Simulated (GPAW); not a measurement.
All by GPAW, PBE, RPA, without spin-orbit coupling, without spin polarisation; meshes and broadenings differ.

**Question.** Order these by electronic dielectric constant ε∞ (mean of the axes), highest first.
A. BaS (Fm-3m), 32.6 Å³ an atom
B. PbS (Fm-3m), 26.1 Å³ an atom
C. ZnS (P6_3mc), 19.6 Å³ an atom
D. MoS2 (R3m), 17.7 Å³ an atom

**Answer.** B (20.36), D (11.03), C (5.57), A (4.49).

For reference: MoS2, ε∞ = 13.67 along the first axis, strongest peak along the first axis at 2.92 eV; BaS, ε∞ = 4.49 along the first axis, strongest peak along the first axis at 6.83 eV; PbS, ε∞ = 20.36 along the first axis, strongest peak along the first axis at 2.76 eV; ZnS, ε∞ = 5.56 along the first axis, strongest peak along the first axis at 5.71 eV.

Measured cost of this study's runs, whether or not they are used above (GPAW, PBE), on shared hosts:

| run | formula | atoms | k-mesh | cutoff | local-field cutoff | hardware | runs | wall time |
| --- | --- | --- | --- | --- | --- | --- | --- | --- |
| SCF | MoS2 | 3 | 9×9×9 | 550 eV | – | 1 thread of Arm Neoverse V1 | 7 | 2.7 to 2.8 min each |
| states at fixed density | MoS2 | 3 | 11×11×11 | 550 eV | – | 1 thread of Arm Neoverse V1 | 6 | 13 min each |
| dielectric function | MoS2 | 3 | 11×11×11 | 550 eV | 50 eV | 1 thread of Arm Neoverse V1 | 1 | 2.1 min |
| SCF | BaS | 2 | 6×6×6 | 500 eV | – | 1 thread of Arm Neoverse V1 | 7 | 6.1 to 6.5 s each |
| states at fixed density | BaS | 2 | 9×9×9 | 500 eV | – | 1 thread of Arm Neoverse V1 | 7 | 65 to 72 s each |
| dielectric function | BaS | 2 | 9×9×9 | 500 eV | 50 eV | 1 thread of Arm Neoverse V1 | 1 | 9.8 s |
| SCF | PbS | 2 | 7×7×7 | 500 eV | – | 1 thread of Arm Neoverse V2 | 6 | 7.7 to 13 s each |
| states at fixed density | PbS | 2 | 10×10×10 | 500 eV | – | 1 thread of Arm Neoverse V2 | 6 | 80 s to 2.8 min each |
| dielectric function | PbS | 2 | 10×10×10 | 500 eV | 50 eV | 1 thread of Arm Neoverse V2 | 1 | 10 s |
| SCF | ZnS | 4 | 9×9×4 | 550 eV | – | 1 thread of Arm Neoverse V1 | 1 | 52 s |
| states at fixed density | ZnS | 4 | 9×9×5 | 550 eV | – | 1 thread of Arm Neoverse V1 | 1 | 4.2 min |
| dielectric function | ZnS | 4 | 9×9×5 | 550 eV | 50 eV | 1 thread of Arm Neoverse V1 | 1 | 32 s |
| SCF | ZnS | 4 | 9×9×4 | 550 eV | – | 1 thread of Arm Neoverse N1 | 6 | 86 to 95 s each |
| states at fixed density | ZnS | 4 | 9×9×5 | 550 eV | – | 1 thread of Arm Neoverse N1 | 6 | 6.3 to 11 min each |

Each time is that of one step. Some steps read the files of earlier runs, which need not all be listed here.
